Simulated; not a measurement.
# WO3 (P4/nmm): the gap up the ladder of methods, part 2 of 2

Aim: the gap of WO3 (P4/nmm) at several levels of theory on one structure, with the time that each takes.

Density functionals, hybrids and G0W0, plane waves, PAW. Known limits of the many-body steps: finite bands, screening cutoff and k mesh; no spin-orbit coupling in G0W0.

So far. Step 5 (HSE06+SOC on the 4×4×4 mesh): Over mesh and listed points the gap is 1.718 eV, from k = (0.000, 0.000, 0.500) to k = Γ. The least direct gap found is 1.726 eV, at k = Γ. HSE06+SOC against HSE06: 1.718 − 1.765 = −0.047 eV, with the same mesh, set of files (read in its fully relativistic form for the spin-orbit run) and cutoff, and both edges at the same k points.

The database entry behind the starting cell lists a temperature of 1200 K, so it need not match the best structure at ambient conditions.

In doubt: masses and optical values from hybrid runs of this build are listed as unsure (steps 7, 8), which bears on the screening that GW takes from such a start.

### Step 7. G0W0@HSE06, 4×4×6 mesh, 658 empty bands, screening to 190 eV, hard PAW files

This step: G0W0 on HSE06, plane waves, PAW.

input.yaml reads:

```yaml
crystal:
  lattice:
    - [5.3031, 0.0, 0.0]
    - [0.0, 5.3031, 0.0]
    - [0.0, 0.0, 3.9348]
  atoms:
    - { symbol: W, position: [0.5, 0.0, 0.9353061385] }
    - { symbol: W, position: [0.0, 0.5, 0.0646938615] }
    - { symbol: O, position: [0.25, 0.75, 0.0] }
    - { symbol: O, position: [0.75, 0.75, 0.0] }
    - { symbol: O, position: [0.75, 0.25, 0.0] }
    - { symbol: O, position: [0.25, 0.25, 0.0] }
    - { symbol: O, position: [0.5, 0.0, 0.4904064853] }
    - { symbol: O, position: [0.0, 0.5, 0.5095935147] }
kpoints:
  mp_grid: { grid: [4, 4, 6] }
hamiltonian:
  xc: hse06
  pseudopotentials: { kind: paw, source: dft }
scf:
  occupations: { method: fixed }
gw:
  n_empty_bands: 658
  ecut_chi: 190.0
  qp_bands: [v2, c2]
  qp_kpoints: band_edges
  screening: { model: contour_deformation }
```

Run with:

```sh
> dft run input.yaml --threads 4 --pin off --max-ram 138240MiB --backend cuda --events-out ev --progress --plain --runs-dir out --devices 1 --max-vram 26GiB
```

Numbers of over 12 decimals in the logs are rounded to 6 here.

Log:

```text
GPUs: using 1 of 1 available (devices: 1).
[...]
GPU FFT provider: cuFFT
GPU libraries: cuBLAS 13.8.2, cuFFT 12.4.0, cuSOLVER 12.3.4
Crystal: 8 atoms, lattice volume = 110.658 Å³
Basis set: ecut = 930 eV, 7099 PW (Γ)
Bands: 56, of which v1, the nominal top of the filled ones, is band 46 counted from 1 (45 counted from 0)
Symmetry: 16 space group operations
[...]
k-points: 24 of 96
[...]
1    47      8.3283   -14.9376    -4.2368   -19.4068  0.8093     8.5613     8.5608  root
     1    48      9.9715   -15.6895    -4.0900   -20.1813  0.7943    10.3751    10.3733  root
[...]
23    45      6.1915   -26.3394     3.9848   -22.4492  0.7453     6.2859     6.2861  root
    23    46      6.1915   -26.3394     3.9848   -22.4492  0.7453     6.2859     6.2861  root
    23    47     11.8725   -16.7932    -4.5627   -21.8030  0.7680    12.3228    12.3196  root
    23    48     11.8725   -16.7932    -4.5627   -21.8030  0.7680    12.3228    12.3196  root
[key lines of the parts left out:]
Free energy (F): -39168.495244 eV
Fermi energy:    6.553716 eV
```

Run time: 4.8 min. Hardware: 1 × NVIDIA H100 80GB HBM3 (shared by 3 runs) with 4 threads of AMD EPYC 7R13 (Zen 3), shared host; peak memory 6.4 GiB.

Numbers from this step:

```yaml
bands_summed: 704
rpa_eps_infinity_on_this_mesh_eigenvalues: 3.707, 5.344, 5.344
plane_waves_in_the_screening_matrix: 653
g0w0_gap_over_the_corrected_points: 1.833 eV
k_of_the_valence_top: 0, 0, -0.5
k_of_the_conduction_bottom: 0, 0, 0
starting_gap_on_the_mesh: 1.769 eV
z_at_the_valence_top: 0.7432
z_at_the_conduction_bottom: 0.8093
least_direct_g0w0_gap_over_the_corrected_points: 1.842 eV
```

Over 13 of 24 irreducible mesh points the G0W0 gap is 1.833 eV, from k = (0.000, 0.000, -0.500) to k = Γ. The HSE06 gap of this run on the mesh is 1.769 eV. The two states that bound the G0W0 gap lie that far apart at the start, so the correction of the gap is 1.833 − 1.769 = +0.064 eV. G0W0@HSE06 against G0W0@LDA with 704 bands (a further run, in the table below): 1.833 − 1.537 = +0.296 eV, with the same mesh, files and cutoffs, and both edges at the same k points.

### Step 8. G0W0@PBE0, 4×4×6 mesh, 658 empty bands, screening to 190 eV, hard PAW files

This step: G0W0 on PBE0, plane waves, PAW.

Changes to input.yaml since step 7:

```diff
@@ -17,3 +17,3 @@
 hamiltonian:
-  xc: hse06
+  xc: pbe0
   pseudopotentials: { kind: paw, source: dft }
```

Log:

```text
GPUs: using 1 of 1 available (devices: 1).
[...]
GPU FFT provider: cuFFT
GPU libraries: cuBLAS 13.8.2, cuFFT 12.4.0, cuSOLVER 12.3.4
Crystal: 8 atoms, lattice volume = 110.658 Å³
Basis set: ecut = 930 eV, 7099 PW (Γ)
Bands: 56, of which v1, the nominal top of the filled ones, is band 46 counted from 1 (45 counted from 0)
Symmetry: 16 space group operations
[...]
k-points: 24 of 96
[...]
1    47      8.6625   -14.9031    -4.1484   -19.0280  0.8221     8.6390     8.6390  root
     1    48     10.3336   -15.6531    -3.9907   -19.7773  0.8085    10.4673    10.4671  root
[...]
23    45      5.7983   -26.3471     3.8357   -22.8572  0.7617     6.1427     6.1442  root
    23    46      5.7983   -26.3471     3.8357   -22.8572  0.7617     6.1427     6.1442  root
    23    47     12.2609   -16.7729    -4.4218   -21.3821  0.7854    12.4487    12.4483  root
    23    48     12.2609   -16.7729    -4.4218   -21.3821  0.7854    12.4487    12.4483  root
[key lines of the parts left out:]
Free energy (F): -39163.992387 eV
Fermi energy:    6.159383 eV
```

Run time: 5.4 min. Hardware: 1 × NVIDIA H100 80GB HBM3 (shared by 3 runs) with 4 threads; peak memory 6.3 GiB; 9.1 min of CPU time.

This step gave:

| Property | Result |
| --- | --- |
| bands summed | 704 |
| RPA ε∞ on this mesh (eigenvalues) | 3.502, 4.776, 4.776 |
| plane waves in the screening matrix | 653 |
| G0W0 gap over the corrected points | 2.049 eV |
| k of the valence top | 0, 0, -0.5 |
| k of the conduction bottom | 0, 0, 0 |
| starting gap on the mesh | 2.498 eV |
| Z at the valence top | 0.7597 |
| Z at the conduction bottom | 0.8222 |
| least direct G0W0 gap over the corrected points | 2.058 eV |

Over 13 of 24 irreducible mesh points the G0W0 gap is 2.049 eV, from k = (0.000, 0.000, -0.500) to k = Γ. The PBE0 gap of this run on the mesh is 2.498 eV. The two states that bound the G0W0 gap lie that far apart at the start, so the correction of the gap is 2.049 − 2.498 = −0.449 eV. G0W0@PBE0 against G0W0@HSE06 with 704 bands: 2.049 − 1.833 = +0.216 eV, with the same mesh, files and cutoffs, and both edges at the same k points. The program's warnings for this run: coarse exchange mesh.

### Step 9. The ladder

Each gap is the least one over the points named; times are wall times on shared hosts, not benchmarks. A G0W0 time includes the run's own self-consistent start. Runs with listed points see these and the mesh alone, so an edge that moves elsewhere is missed. Rows marked * are further runs, not shown as steps, whose inputs differ from the G0W0 step on the same start in the columns given; solver thresholds can differ too. Symmetry makes (0.000, 0.000, 0.500) and (0.000, 0.000, -0.500) one point.

```csv
level,mesh,"files, cutoff","bands summed, screening",points,gap (eV),valence top,conduction bottom,least direct gap (eV),time
LDA,4×4×6,"soft_1 PAW, 420 eV",-,mesh and path,0.531,"(0.000, 0.000, 0.500)",Γ,0.539,12 s
LDA+SOC,4×4×6,"soft_1 PAW, 420 eV",-,mesh and listed points,0.486,"(0.000, 0.000, 0.500)",Γ,0.494,5.6 s
HSE06,4×4×4,"soft_1 PAW, 420 eV",-,mesh and listed points,1.765,"(0.000, 0.000, 0.500)",Γ,1.773,31 s
HSE06+SOC,4×4×4,"soft_1 PAW, 420 eV",-,mesh and listed points,1.718,"(0.000, 0.000, 0.500)",Γ,1.726,44 s
G0W0@LDA*,4×4×6,"hard PAW, 930 eV","335, 110 eV",13 of 24 irreducible mesh points,1.480,"(0.000, 0.000, -0.500)",Γ,1.488,58 s
G0W0@LDA*,4×4×6,"hard PAW, 930 eV","704, 190 eV",13 of 24 irreducible mesh points,1.537,"(0.000, 0.000, -0.500)",Γ,1.545,2.4 min
G0W0@LDA*,4×4×6,"hard PAW, 930 eV","1160, 270 eV",13 of 24 irreducible mesh points,1.589,"(0.000, 0.000, -0.500)",Γ,1.597,5.6 min
G0W0@LDA,4×4×6,"hard PAW, 930 eV","1907, 380 eV",13 of 24 irreducible mesh points,1.627,"(0.000, 0.000, -0.500)",Γ,1.634,11 min
G0W0@LDA*,6×6×8,"hard PAW, 930 eV","335, 110 eV",30 of 50 irreducible mesh points,1.503,"(0.000, 0.000, -0.500)",Γ,1.511,4.8 min
G0W0@HSE06,4×4×6,"hard PAW, 930 eV","704, 190 eV",13 of 24 irreducible mesh points,1.833,"(0.000, 0.000, -0.500)",Γ,1.842,4.8 min
G0W0@PBE0,4×4×6,"hard PAW, 930 eV","704, 190 eV",13 of 24 irreducible mesh points,2.049,"(0.000, 0.000, -0.500)",Γ,2.058,5.4 min
```

### Step 10. Outcome

| Property | Result |
| --- | --- |
| LDA, over mesh and path | 0.531 eV |
| LDA+SOC, over mesh and listed points | 0.486 eV |
| HSE06, over mesh and listed points | 1.765 eV |
| HSE06+SOC, over mesh and listed points | 1.718 eV |
| G0W0@LDA (1907 bands, 4×4×6), over 13 of 24 irreducible mesh points | 1.627 eV |
| G0W0@HSE06, over 13 of 24 irreducible mesh points | 1.833 eV |
| G0W0@PBE0, over 13 of 24 irreducible mesh points | 2.049 eV |
| known limits | finite bands, screening cutoff and k mesh; no spin-orbit coupling in G0W0 |

In words: The rows run from 0.486 eV (LDA+SOC) to 2.049 eV (G0W0@PBE0). They differ in mesh, files, plane-wave cutoff, bands and screening cutoff of G0W0 and the points over which the gap was sought as well as in level, so only pairs that share these are like for like. LDA+SOC against LDA: 0.486 − 0.531 = −0.045 eV, with the same mesh, set of files (read in its fully relativistic form for the spin-orbit run) and cutoff, and both edges at the same k points. The spin-orbit run sees mesh and listed points alone, so its gap is an upper bound: the coupling can move an edge off these points, and the change over the zone, its sign included where it is small, is not known. HSE06+SOC against HSE06: 1.718 − 1.765 = −0.047 eV, with the same mesh, set of files (read in its fully relativistic form for the spin-orbit run) and cutoff, and both edges at the same k points. The spin-orbit run sees mesh and listed points alone, so its gap is an upper bound: the coupling can move an edge off these points, and the change over the zone, its sign included where it is small, is not known. G0W0@HSE06 against G0W0@LDA with 704 bands: 1.833 − 1.537 = +0.296 eV, with the same mesh, files and cutoffs, and both edges at the same k points. G0W0@PBE0 against G0W0@HSE06 with 704 bands: 2.049 − 1.833 = +0.216 eV, with the same mesh, files and cutoffs, and both edges at the same k points. G0W0@LDA (1907 bands, 4×4×6) moves the gap of its own start on the mesh by 1.627 − 0.524 = +1.103 eV, between the same two levels. Both edges that LDA shows over mesh and path lie at k points where levels were corrected. Levels at other points were not corrected, so a lower G0W0 gap elsewhere in the zone is not ruled out. G0W0@HSE06 moves the gap of its own start on the mesh by 1.833 − 1.769 = +0.064 eV, between the same two levels. Both edges that HSE06 shows over mesh and listed points lie at k points where levels were corrected. Levels at other points were not corrected, so a lower G0W0 gap elsewhere in the zone is not ruled out. G0W0@PBE0 moves the gap of its own start on the mesh by 2.049 − 2.498 = −0.449 eV, between the same two levels. No PBE0 run over points off the mesh is shown, so for G0W0@PBE0 the gap over the whole zone is not known. What spin-orbit coupling does to the G0W0 levels was not computed, so no sum with the G0W0 gap is formed. For G0W0@LDA: from 335 bands and 110 eV to 1907 bands and 380 eV the gap moves by 1.627 − 1.480 = +0.147 eV (rung by rung 1.480, 1.537, 1.589, 1.627 eV); bands and screening cutoff rise together, so their parts are not told apart. A line in one over the bands through the two highest rungs gives 1.627 + (1.627 − 1.589) × 1160 / (1907 − 1160) = 1.686 eV, and through the pair below 1.589 + (1.589 − 1.537) × 704 / (1160 − 704) = 1.669 eV. The two agree within 0.03 eV and the same two states bound the gap in each rung, so 1.686 eV is taken as an estimate of the limit on this mesh. The other G0W0 rows are shown at one basis each (704 bands), so their distance from the limit is not known here. With the 6×6×8 mesh in place of the 4×4×6 mesh and all else as in the G0W0@LDA row with 335 bands, the gap differs by 1.503 − 1.480 = +0.023 eV, and that of the start by 0.533 − 0.524 = +0.009 eV. For G0W0@PBE0: the program's warnings for this run: coarse exchange mesh. The G0W0 runs are scalar-relativistic. G0W0 is shown with one set of atomic data (hard PAW), so the error from the files is not known here.

[Paths, hosts, dates, memory and timing lines, banners, echoed tables and standing remarks are left out of the program output.]

[Logs are printed without paths, hosts, clocks, repeated set-up lines and the standing remarks that a program may print on its own settings, such as how far it seeks lower states.]

[Runs of the session that timed out or met a known fault of the program may be left out.]

[Cells called generated may have been cut or substituted from an entry of the Crystallography Open Database or the Materials Project.]

[Hosts, paths, dates, database ids (printed as entryN), source tags and the programs' standing remarks are cut or masked in the printed files.]

[Where an RPA ε∞ is given, it is that of the G0W0 mesh and is not shown converged in it. Names of k-points follow the symmetry that the program found, which can be lower than the space group named. Band edges on a path are those of the sampled points; other points can move an edge, and change direct to indirect where valleys lie close.]

[Hybrid gaps are those of their k-mesh and are not shown converged in it.]
